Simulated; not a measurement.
# Te_O (0) in a 81-atom cell of Li2O (Fm-3m), part 2 of 2

One charge state (0) of a substitutional impurity in Li2O (Fm-3m), run in a cell of 81 host atoms with 1 O taken out and 1 Te put in.

Plane-wave PAW DFT, PBEsol; relaxation and single points of a defect supercell.

So far: The structure; Geometry, PBEsol.

### 3. Single point

Level of this step: plane-wave PAW DFT, PBEsol; single point of a neutral defect supercell on the structure relaxed with PBEsol; PAW set soft_1.

The relaxed structure is kept and the sampling changed to a 2×2×2 shifted mesh. This run also reports how far each state near the gap is spread.

The sampling is now a 2×2×2 shifted mesh.

Contents of q0.point/input.yaml:

```yaml
crystal:
  checkpoint: "../q0.relax.run"
  host: checkpoint
basis:
  ecutwfc: 420
  xc_grid: 2
hamiltonian:
  xc: pbesol
  pseudopotentials: { kind: paw, paw: { folder: soft_1 }, xc_functional: pbe }
kpoints:
  mp_grid: { grid: [2, 2, 2], shift: [0.5, 0.5, 0.5] }
scf:
  occupations: { method: fermi_dirac, width: 0.01 }
  max_iter: 80
output:
  forces: true
  eigenvalues: true
  charged_corrections:
    epsilon: 2.94
    static_epsilon: 7.44
    defect_position: [0.666667, 0.333333, 0.666667]
  eigenstates: { localisation: true }
  populations: true
  band_densities: [{ bands: [v1, v1] }, { bands: [c1, c1] }]
  write_density: true
  write_potential: true
  volumetric_format: npy
  elf: true
checkpoint:
  read: "../q0.relax.run"
  write: "../q0.point.run"
  compress: false
  write_wavefunctions: false
  write_every: 100000
```

The run is started by

```console
dft run input.yaml --threads 4 --pin off --max-ram 7536MiB --backend cpu --events-out ev --progress --plain --runs-dir out
```

Numbers of over 12 decimals in the logs are rounded to 6 here.

What it wrote:

```text
[...]
crystal.checkpoint: the structure is that of <dir>, a `relax` run, at its step 6: its result, under pbesol at a charge of 0 e; 81 atoms read, 0 with a starting moment; crystal.structure_sha256 for this input is
[...]
Crystal: 81 atoms, lattice volume = 647.690 Å³
Basis set: ecut = 420 eV, 12627 PW (Γ), exchange–correlation on 144×144×144 points (8 copies of the dense FFT grid, shifted against one another)
Bands: 248, of which v1, the nominal top of the filled ones, is band 167 counted from 1 (166 counted from 0)
Symmetry: 1 space group operations
[...]
k-points: 4 of 8 (time reversal used)
[...]
Stability of the state it starts from, as read at its close in the unpolarized treatment: not read negative (Ritz values of 1 − χ₀K, real part plus size of imaginary part, from 1.0 to 1.2, by its mixing steps under no symmetry)
[...]
iter 1 solved again at ethr=1.87e-6 eV; its pass at ethr=3.10e-3 eV (dr2=6.26e-3 eV) is discarded
[...]
SCF iter   6: F=-32522.741490 eV  HF=-32522.741490 eV  |F-HF|=4.71e-8  |Δ(HF+E_count)|=   1.75e-7  Δρ=3.47e-6  dr2=6.04e-8  ethr=2.99e-11  ⟨swp⟩=24.8  Hψ=9866  notcnv=0
SCF 1 converged in 6 iterations: F = -32522.741490 eV  dr2 = 6.04e-8
[...]
SCF converged after 6 iterations
Free energy (F): -32522.741490 eV
[...]
Internal energy: -32522.741490 eV  (E = F + TS)
E sigma→0 (E₀):  -32522.741490 eV
Fermi energy:    6.605355 eV
[...]
--- Forces (eV/Å), atoms counted from 1 ---
  atom   1  Li     0.00958287     0.03407032     0.00822155
  atom   2  Li    -0.00933245    -0.00755019    -0.01159436
  [... 28 atoms left out ...]
  atom  31  Li     0.00702183     0.00867675     0.00749411
  [... 2 atoms left out ...]
  atom  34  Li     0.02214252     0.02401565     0.00345876
  [... 5 atoms left out ...]
  atom  40  Li     0.02318999     0.00366187     0.02305292
  [... 3 atoms left out ...]
  atom  44  Li    -0.00282854    -0.02467004    -0.01991522
  [... 13 atoms left out ...]
  atom  58  Li     0.00350401     0.02238970     0.02441101
  [... 3 atoms left out ...]
  atom  62  Li    -0.02166357    -0.00263771    -0.02523162
  [... 3 atoms left out ...]
  atom  66  O     -0.00554277    -0.00660918     0.00220471
  [... 1 atom left out ...]
  atom  68  Li    -0.02417694    -0.02354121    -0.00280570
  [... 2 atoms left out ...]
  atom  71  Li    -0.00571846    -0.00988920    -0.00695336
  atom  72  Te    -0.00343896     0.00330599    -0.00077776
  [... 9 atoms left out ...]
  max |Σ_I F_I| component: 1.34e-6 eV/Å
--- Band table (eV) ---
[...]
[... further k-points left out ...]
--- Löwdin populations: 81 sites ---
  site symbol       q [e]
     0     Li      2.2835
     1     Li      2.2803
  [... 28 atoms left out ...]
    30     Li      2.3052
  [... 2 atoms left out ...]
    33     Li      2.3054
  [... 5 atoms left out ...]
    39     Li      2.3054
  [... 3 atoms left out ...]
    43     Li      2.3054
  [... 13 atoms left out ...]
    57     Li      2.3054
  [... 3 atoms left out ...]
    61     Li      2.3055
  [... 3 atoms left out ...]
    65      O      7.2795
  [... 1 atom left out ...]
    67     Li      2.3054
  [... 2 atoms left out ...]
    70     Li      2.3052
    71     Te     17.0612
  [... 9 atoms left out ...]
  spilling = 0.012923 (of n_electrons = 334.000000)
--- Band densities, each state counted as filled ---
  window                                       electrons  max residual (eV)  cut levels
  bands: [v1, v1]                               2.000000             2.4e-9           1
  bands: [c1, c1]                               2.000000             1.5e-4           0
```

It took 67 s on 4 threads of Arm Neoverse V1, shared host; peak memory 3.1 GiB; 4.3 min of CPU time.

Reading the cycles: dr2 is the Hartree energy of the density residual (eV), the measure of convergence; HF is the Harris–Foulkes estimate of the energy, which meets the free energy F at convergence.

Under PBEsol at a 2×2×2 shifted mesh the largest force component on this structure is 0.04 eV/Å.

From eigenstates.tsv, first k-point; energies on the run's zero. The participation number counts the atoms that a state is spread over, of 81; bands count from 0.

```csv
spin,band,energy (eV),occupation,participation,largest share on,share
both,161,3.169,2.00,22.8,O21,0.07
both,162,3.233,2.00,26.3,O69,0.06
both,163,3.233,2.00,26.3,O18,0.06
both,164,4.588,2.00,6.5,Te72,0.35
both,165,4.710,2.00,6.8,Te72,0.34
both,166,4.711,2.00,6.8,Te72,0.34
both,167,8.863,0.00,67.3,Li32,0.03
both,168,8.902,0.00,74.7,Li62,0.02
both,169,8.902,0.00,74.7,Li68,0.02
both,170,9.160,0.00,71.3,Li31,0.03
both,171,9.513,0.00,72.2,Li40,0.03
```

Under PBEsol at the first k-point of a 2×2×2 shifted mesh, the highest filled state is spread over 7 of 81 atoms, and the lowest empty one, 4.15 eV above it, is spread over 67 of 81 atoms.

Valence electrons by atom (Löwdin), nearest atoms first, with the excess over far atoms of the same element, which can also hold differences between inequivalent host sites (the log counts sites from 0):

```csv
atom,distance from the centre (Å),electrons,excess
Te72,0.01,17.061,-
Li34,2.34,2.305,0.023
Li40,2.34,2.305,0.023
Li44,2.34,2.305,0.023
Li71,2.34,2.305,0.023
Li62,2.35,2.305,0.023
Li58,2.35,2.305,0.023
Li68,2.35,2.305,0.023
```

Smooth density of the highest filled band in the ac plane at fractional y = 0.333, through the centre, with atoms of O and Te within 0.45 Å of it.

Ten even steps from '0' (0.00 Å⁻³) to '9' (0.14 Å⁻³), each cell a mean:
```
000000001981000001310000000
000000000121000000000000000
000000000000000000000000000
000000000000012321000000000
000000000000124653100000000
000000000000135764210000000
000000000000024555100000001
220000012210002328821100003
111000001120000101773420001
000000000000000000256641000
000000000000000001257742000
000000000000000000134431000
000000000000000000011110000
000000000000000000000000000
200000000000000001100000026
710000000000000001200000029
582000000000000001200000001
153100000000000000110000000
011000000000000000000000000
000000000000000000000000000
000000000000000000000000000
000000121000000000000000000
000000167000000001200000000
000000025620000001200000000
```
Columns run along a (9.7 Å), rows up along c (9.7 Å). Atoms in or near the plane, at fractional coordinates: O at (0.00, 0.00), O at (0.01, 0.32), O at (0.01, 0.67), O at (0.32, 0.01), O at (0.33, 0.33), O at (0.32, 0.67), O at (0.67, 0.01), O at (0.67, 0.32), Te at (0.67, 0.67).

Smooth density of the lowest empty band in the ac plane at fractional y = 0.333, through the centre, with atoms of O and Te within 0.45 Å of it.

Ten steps, logarithmic in the rise over the least value, from '0' (0.05 × 1e-2 Å⁻³) to '9' (2.03 × 1e-2 Å⁻³), each cell a mean:
```
984255426872244316872355427
552256542331134420341356641
212456665311234431001466664
444456665443333332223456665
444445544444433322234445554
123433112234433222233443211
631221156512332233333332046
973010168860122234432221048
875012047872023323442222116
442023312441133332332233321
333344433233444433222334443
555555444555554432223333444
566665433456665321233433233
246664223246665201023443111
524554057734565146522443146
862354269972454158861354248
873144348984244227872355426
453034444552234313652356642
200024544312344431001456654
433223444455554432112456655
444432123456665310123455444
244541011146665213113443211
743442056514665147731343257
973344058861454248971344269
```
Columns run along a (9.7 Å), rows up along c (9.7 Å). Atoms in or near the plane, at fractional coordinates: O at (0.00, 0.00), O at (0.01, 0.32), O at (0.01, 0.67), O at (0.32, 0.01), O at (0.33, 0.33), O at (0.32, 0.67), O at (0.67, 0.01), O at (0.67, 0.32), Te at (0.67, 0.67).

Electrostatic potential energy in the ac plane at fractional y = 0.333, through the centre, with atoms of O and Te within 0.45 Å of it. With pseudopotentials it is smooth inside the atoms' cores, unlike the true potential.

Ten even steps from '0' (-33 eV) to '9' (8 eV), each cell a mean:
```
016999982028998994016999982
548998899779998899768998899
999998789999999999999998789
999999889999999999999998889
987799999988999878999889999
998789988998998522479989998
379889832599998336437999961
017999820049998439953899960
005999971018999736982699994
647998898559999973331589999
999998789999998998645799889
999999889999998899998999988
988899999988889999999999999
998789988998789999999899999
489889941389889953599889973
028999940028999930049989960
005999982007999971017999982
436998898548998897437998898
999998789999998789999998789
999999889999999889999999889
987799999987899999987799999
998789977998789987898789998
389889820389889930279889941
028999930039999950018999940
```
Columns run along a (9.7 Å; values clipped at the 3rd and 97th percentile), rows up along c (9.7 Å). Atoms in or near the plane, at fractional coordinates: O at (0.00, 0.00), O at (0.01, 0.32), O at (0.01, 0.67), O at (0.32, 0.01), O at (0.33, 0.33), O at (0.32, 0.67), O at (0.67, 0.01), O at (0.67, 0.32), Te at (0.67, 0.67).

### 4. A variation

The first relaxation is repeated from another random start, with a change in its input.

Contents of q0.try0/input.yaml:

```yaml
crystal:
  lattice:
    - [0.0, 2.28906309, 2.28906309]
    - [2.28906309, 0.0, 2.28906309]
    - [2.28906309, 2.28906309, 0.0]
  atoms:
    - { symbol: Li, position: [0.75, 0.75, 0.75] }
    - { symbol: Li, position: [0.25, 0.25, 0.25] }
    - { symbol: O, position: [0.0, 0.0, 0.0] }
  supercell: [3, 3, 3]
  defects: [{ substitution: { at: 71, symbol: Te } }]
basis:
  ecutwfc: 420
  xc_grid: 2
hamiltonian:
  xc: pbesol
  pseudopotentials: { kind: paw, paw: { folder: soft_1 }, xc_functional: pbe }
kpoints:
  mp_grid: { grid: [1, 1, 1], shift: [0.25, 0.25, 0.25] }
scf:
  occupations: { method: cold, width: 0.1 }
  max_iter: 80
output:
  forces: true
  charged_corrections:
    epsilon: 2.94
    static_epsilon: 7.44
    defect_position: [0.666667, 0.333333, 0.666667]
relax:
  f_tol: 0.02
  max_steps: 40
  random_displacement: { amplitude: 0.05, seed: 990 }
```

What it wrote:

```text
[...]
Crystal: 81 atoms, lattice volume = 647.690 Å³
Basis set: ecut = 420 eV, 12627 PW (Γ), exchange–correlation on 144×144×144 points (8 copies of the dense FFT grid, shifted against one another)
Bands: 248, of which v1, the nominal top of the filled ones, is band 167 counted from 1 (166 counted from 0)
Symmetry: 1 space group operations
k-points: 1
[...]
SCF iter   1: F=—  HF=-32520.401033 eV  |F-HF|=—  |Δ(HF+E_count)|=         —  Δρ=5.71e-2  dr2=2.73e1  ethr=3.10e-3  ⟨swp⟩=9.0  Hψ=1448  notcnv=0  defer=53
[...]
SCF iter   8: F=-32514.838050 eV  HF=-32514.838050 eV  |F-HF|=3.92e-8  |Δ(HF+E_count)|=   3.39e-6  S|Δr|=    0.00e0  Δρ=6.33e-6  dr2=3.64e-7  ethr=2.99e-9  ⟨swp⟩=3.0  Hψ=532  notcnv=0
SCF 1 converged in 8 iterations: F = -32514.838050 eV  dr2 = 3.64e-7
[...]
relax step   1: F+E_penalty+E_count = -32514.83805009 eV  Δ(F+E_penalty+E_count) = +0.000e0 eV  max|allowed force component| = 3.819e0 eV/Å  Δτ_max = 0.0000 Å  (8 SCF iters, dr2 threshold 1.00e-5 eV, accepted)
[...]
relax step   2: F+E_penalty+E_count = -32520.53834568 eV  Δ(F+E_penalty+E_count) = -5.700e0 eV  max|allowed force component| = 1.471e0 eV/Å  Δτ_max = 0.1910 Å  (5 SCF iters, dr2 threshold 1.00e-4 eV, accepted)
[...]
relax step   5: F+E_penalty+E_count = -32522.27092416 eV  Δ(F+E_penalty+E_count) = +2.180e-2 eV  max|allowed force component| = 9.300e-2 eV/Å  Δτ_max = 0.0222 Å  (6 SCF iters, rejected (line search))
[...]
[... 5 atoms left out ...]
  atom  40  Li    -0.00183480     0.00128174    -0.00018063
  [... 3 atoms left out ...]
  atom  44  Li    -0.00060385     0.00086497     0.00041638
  [... 13 atoms left out ...]
  atom  58  Li    -0.00027745    -0.00068557    -0.00204644
  [... 3 atoms left out ...]
  atom  62  Li     0.00147915    -0.00006676     0.00154727
  [... 3 atoms left out ...]
  atom  66  O      0.00006288     0.00010521    -0.00014143
  [... 1 atom left out ...]
  atom  68  Li     0.00182596     0.00126398    -0.00141145
  [... 2 atoms left out ...]
  atom  71  Li     0.00080236     0.00035437     0.00034512
  atom  72  Te    -0.00014398     0.00007204    -0.00014465
[...]
max |Σ_I F_I| component: 3.38e-6 eV/Å
--- Band table (eV) ---
[...]
--- Relaxed structure (7 steps of the walk, 6 accepted, 0 SCFs on fresh bases) ---
  F+E_penalty+E_count = -32522.29753558 eV   max|allowed force component| = 2.127e-3 eV/Å
  atoms:
    - { symbol: Li, position: [0.249056, 0.250449, 0.249513] }
    - { symbol: Li, position: [0.083967, 0.080937, 0.084419] }
[...]
- { symbol: Li, position: [0.567679, 0.234494, 0.568097] }
[...]
- { symbol: Li, position: [0.567591, 0.234388, 0.962737] }
[...]
- { symbol: Li, position: [0.567515, 0.629199, 0.568004] }
[...]
- { symbol: Li, position: [0.370558, 0.432153, 0.765756] }
[...]
- { symbol: Li, position: [0.962339, 0.234456, 0.567997] }
    [... 3 atoms left out ...]
    - { symbol: Li, position: [0.765299, 0.037417, 0.765740] }
    [... 3 atoms left out ...]
    - { symbol: O, position: [0.666395, 0.333241, 0.010050] }
    [... 1 atom left out ...]
    - { symbol: Li, position: [0.765350, 0.432157, 0.370955] }
    [... 2 atoms left out ...]
    - { symbol: Li, position: [0.765218, 0.432087, 0.765661] }
    - { symbol: Te, position: [0.666451, 0.333316, 0.666847] }
    [... 9 atoms left out ...]
[key lines of the parts left out:]
SCF converged after 5 iterations
Free energy (F): -32522.297536 eV
Fermi energy:    6.871164 eV
```

Run time: 52 s. Hardware: 4 threads; peak memory 1.3 GiB.

What was changed: wide smearing. The energy stays within 0.1 meV, so this change doesn't matter here.

From the caveats of place-levels on the PBEsol run of this state at a 2×2×2 shifted mesh, each cut to its opening words:

- charge 0: its alignment with the host at atomic sites is doubtful: the mean over the far sites moves by +0.5124 eV from their farther parts to their nearer, more than [...]
- charge 0: its displacements don't fall off away from the defect: farther atoms stand 0.016 Å off the host's places

### 5. Outcome

```
charge                                                                 : 0
total moment                                                           : none, the run has no spin polarisation
energy gained in the first finished relaxation of this state as set up : 8.33 eV, from the randomly displaced start
largest displacement from the ideal sites                              : 0.37 Å
neighbours of Te72                                                     : Li 2.35, Li 2.35, Li 2.35, Li 2.35, Li 2.35, Li 2.35, Li 2.35, Li 2.35 Å
move of Te72 off its site                                              : 0.00 Å
highest filled state at the first k-point                              : spread over 7 of 81 atoms
lowest empty state at the first k-point                                : 4.15 eV above it, spread over 67 of 81 atoms
```

In words: At charge 0 the cell relaxes by 8.33 eV from its start (a figure that depends in part on that start) in its first finished relaxation; after the last one (PBEsol) atoms stand up to 0.37 Å from the ideal sites; at the first k-point the highest filled state is spread over 7 of 81 atoms and the lowest empty one lies 4.15 eV above it. place-levels (PBEsol) holds charge 0 at 0 μB, and puts (+1/0) at 0.76 eV and (0/−1) at 5.16 eV (with band filling) above the valence top, with a gap of 4.88 eV. The energy fell by 8.332 eV from the randomly displaced start; against the sites as typed, Li71 ends farthest off, by 0.37 Å, once the mean shift is taken out. What this leaves open: PBEsol makes the gap too small and tends to spread out bound carriers; spin–orbit coupling, which can matter with heavy atoms, is left out.

[Logs are printed without paths, hosts, clocks, repeated set-up lines and the standing remarks that a program may print on its own settings, such as how far it seeks lower states.]

[Hosts, paths, dates, database ids (printed as entryN), source tags and the programs' standing remarks are cut or masked in the printed files.]

[A defect's name tells the site on which it was built; relaxed atoms can leave that site.]

[For some hosts the program warned that the k-mesh of the response run may be too coarse for force constants and the static dielectric constant; such warnings are not shown here.]
